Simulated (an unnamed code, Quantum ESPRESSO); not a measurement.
## Zr (Zirconium): vibrational entropy S against temperature, fitted and tested on a withheld row

System: Zr (Zirconium), 2 Zr in the cell, space group P6_3/mmc. Cell as run: a = 3.229, b = 3.229, c = 5.159 Å, angles 90.0, 90.0, 120.0°, 2 atoms.

Method: DFT PBE, scalar-relativistic, plane waves, PseudoDojo norm-conserving pseudopotentials (Quantum ESPRESSO 7.5). Settings shared by all rows: cutoff 58 Ry, 15×15×8 k-mesh, Marzari-Vanderbilt occupations, smearing width 0.02 Ry, 3×3×2 q-mesh, acoustic sum rule “crystal”, DOS mesh 16×16×9. λ is 0.66 by Gaussian broadening on the dense mesh and 0.56 by the unnamed code's sums without a broadening; neither is converged in the meshes. These are harmonic frequencies at zero temperature: anharmonic shifts and linewidths and thermal expansion are left out. The relaxation ran at 58 Ry, under the 66 Ry recommended for these files; the stress of so short a basis can leave the cell about one per cent too small. The cutoff lies under the value recommended for these files.

Harmonic thermodynamic functions per atom, summed over the density of states scaled to three modes an atom; melting is ignored.

Computed values, one withheld:

| temperature (K) | vibrational entropy S (J/mol-atom/K) |
| --- | --- |
| 0 | 0.00 |
| 50 | 4.67 |
| 100 | 14.80 |
| 200 | 29.59 |
| 300 | 39.19 |
| 400 | 46.19 |
| 500 | ? |
| 600 | 56.17 |
| 700 | 59.99 |
| 800 | 63.30 |
| 900 | 66.22 |
| 1000 | 68.84 |

Q: What vibrational entropy S should the row at temperature = 500 K hold? Fit a suitable law to the other rows.

**Law.** At high temperature the harmonic entropy is S = 3R [ln(T/θ₀) + 1] + b/T², with kθ₀ the geometric mean of ħω, so S − 3R ln T is a straight line in 1/T² (3R = 24.943 J/(mol K), T in K). Only rows from 300 K up are used. In symbols, S − 3R ln T = c0 + c1 (10⁴/T²), with vibrational entropy S in J/mol-atom/K.

**Fit.** Least squares on 7 rows: the means are 0.0371096 for 10⁴/T² and -103.357 for S − 3R ln T; the sums about the means are Sxx = 0.00829651 and Sxy = 0.0312184. So c1 = Sxy/Sxx = 3.7628 and c0 = -103.357 − c1 × 0.0371096 = -103.497.

| temperature (K) | 10⁴/T² | S − 3R ln T | computed | fit | computed − fit |
| --- | --- | --- | --- | --- | --- |
| 300 | 0.11111 | -103.0817 | 39.19 | 39.193 | -0.003 |
| 400 | 0.0625 | -103.2575 | 46.19 | 46.186 | 0.004 |
| 600 | 0.027778 | -103.3912 | 56.17 | 56.169 | 0.001 |
| 700 | 0.020408 | -103.4162 | 59.99 | 59.986 | 0.004 |
| 800 | 0.015625 | -103.4369 | 63.30 | 63.299 | 0.001 |
| 900 | 0.012346 | -103.4549 | 66.22 | 66.224 | -0.004 |
| 1000 | 0.01 | -103.4629 | 68.84 | 68.844 | -0.004 |

The intercept is 3R (1 − ln θ₀), so θ₀ = exp(1 − c0/3R) = 172 K, or 120 cm⁻¹.

**Prediction.** At temperature = 500 K, 10⁴/T² = 0.04, the fit gives S − 3R ln T = -103.3465, so the law predicts 51.667 J/mol-atom/K. The computed value is 51.67 J/mol-atom/K, within one unit of its last digit of the prediction. The row lies between fitted rows, so this is an interpolation.

Wall times in the study that this comes from, which may hold more runs than are used here (PBE, Zr, 2 atoms, k-mesh 15×15×8, cutoff 58 Ry, q-mesh 3×3×2), on shared hosts:

| program | run | hardware | wall time |
| --- | --- | --- | --- |
| Quantum ESPRESSO's ph.x | phonons by linear response | 8 MPI ranks of Intel Xeon at 2.70GHz | 48 min |
| Quantum ESPRESSO's matdyn.x | phonon density of states, Eliashberg function | 1 thread of Intel Xeon at 2.70GHz | 26 s |

Each time is that of one step. Some steps read the files of earlier runs, which need not all be listed here.

[Hosts, paths, dates, database ids (printed as entryN), source tags and the programs' standing remarks are cut or masked in the printed files.]
